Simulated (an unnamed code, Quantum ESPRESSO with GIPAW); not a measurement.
# Separating shift and quadrupolar coupling in 27Al MQMAS of a model substituted crystal

The structure was built from a prototype and need not be the compound's stable phase.

The model is Al3GaH12O12, made from AlH3O3: 1 of 4 Al replaced by Ga at random, relaxed by DFT; shifts by GIPAW (PBE, against aqueous Al3+), field gradients by PAW. The triple-quantum MAS spectrum is simulated at 20 T (222.1 MHz, spin 5/2), sheared, with both axes in ppm so that δ_F1 = δ_iso − (10/17) δ_QIS and the centre of gravity δ_F2 = δ_iso + δ_QIS.

```tsv
ridge	atoms	δ_F1 (ppm)	δ_F2 (ppm)
1	1	18.18	16.16
2	1	17.74	14.55
3	1	17.12	15.18
```

**Question.** Find δ_iso and P_Q for each ridge.

δ_iso = (17 δ_F1 + 10 δ_F2) / 27 and δ_QIS = (17/27)(δ_F2 − δ_F1) = −6000 (P_Q/ν0)² ppm, with P_Q = |C_Q| (1 + η²/3)^½.

```tsv
ridge	δ_iso (ppm)	P_Q (MHz)	surroundings in the model	mean bond (Å)	bridge angle (°)
1	17.4	3.23	Al[6]	1.925	-
2	16.6	4.06	Al[6]	1.931	-
3	16.4	3.16	Al[6]	1.938	-
```

The last columns come from the model and can't be read from the spectrum alone. This is a single arrangement with periodic repeats, not an average over the disorder. In tests on four oxide crystals this set-up gave field gradients 4 to 9 % above those of a second PAW code at oxygen, and 6 % below at Al in corundum. The k mesh (2×2×2, shifted) is coarse and was not converged for this cell. The reference line of 27Al has a scatter of 4.0 ppm.

Wall times in the study that this comes from, which may hold more runs than are used here (PBE, Al3GaH12O12, 28 atoms), on shared hosts:

| program | run | k-mesh | cutoff | hardware | wall time |
| --- | --- | --- | --- | --- | --- |
| unnamed code | SCF and fields at the nuclei | 3×3×3 | 420 eV | 4 threads of Arm Neoverse V1 | 12 s |

Each time is that of one step. Some steps read the files of earlier runs, which need not all be listed here.

[Logs are printed without paths, hosts, clocks, repeated set-up lines and the standing remarks that a program may print on its own settings, such as how far it seeks lower states.]

[Hosts, paths, dates, database ids (printed as entryN), source tags and the programs' standing remarks are cut or masked in the printed files.]

[Where a shifted k mesh is named, it is that of the shielding runs; field gradients and relaxations by the unnamed code can have run on the unshifted mesh.]

[This study's Quantum ESPRESSO runs used a patched development version (8.0dev).]
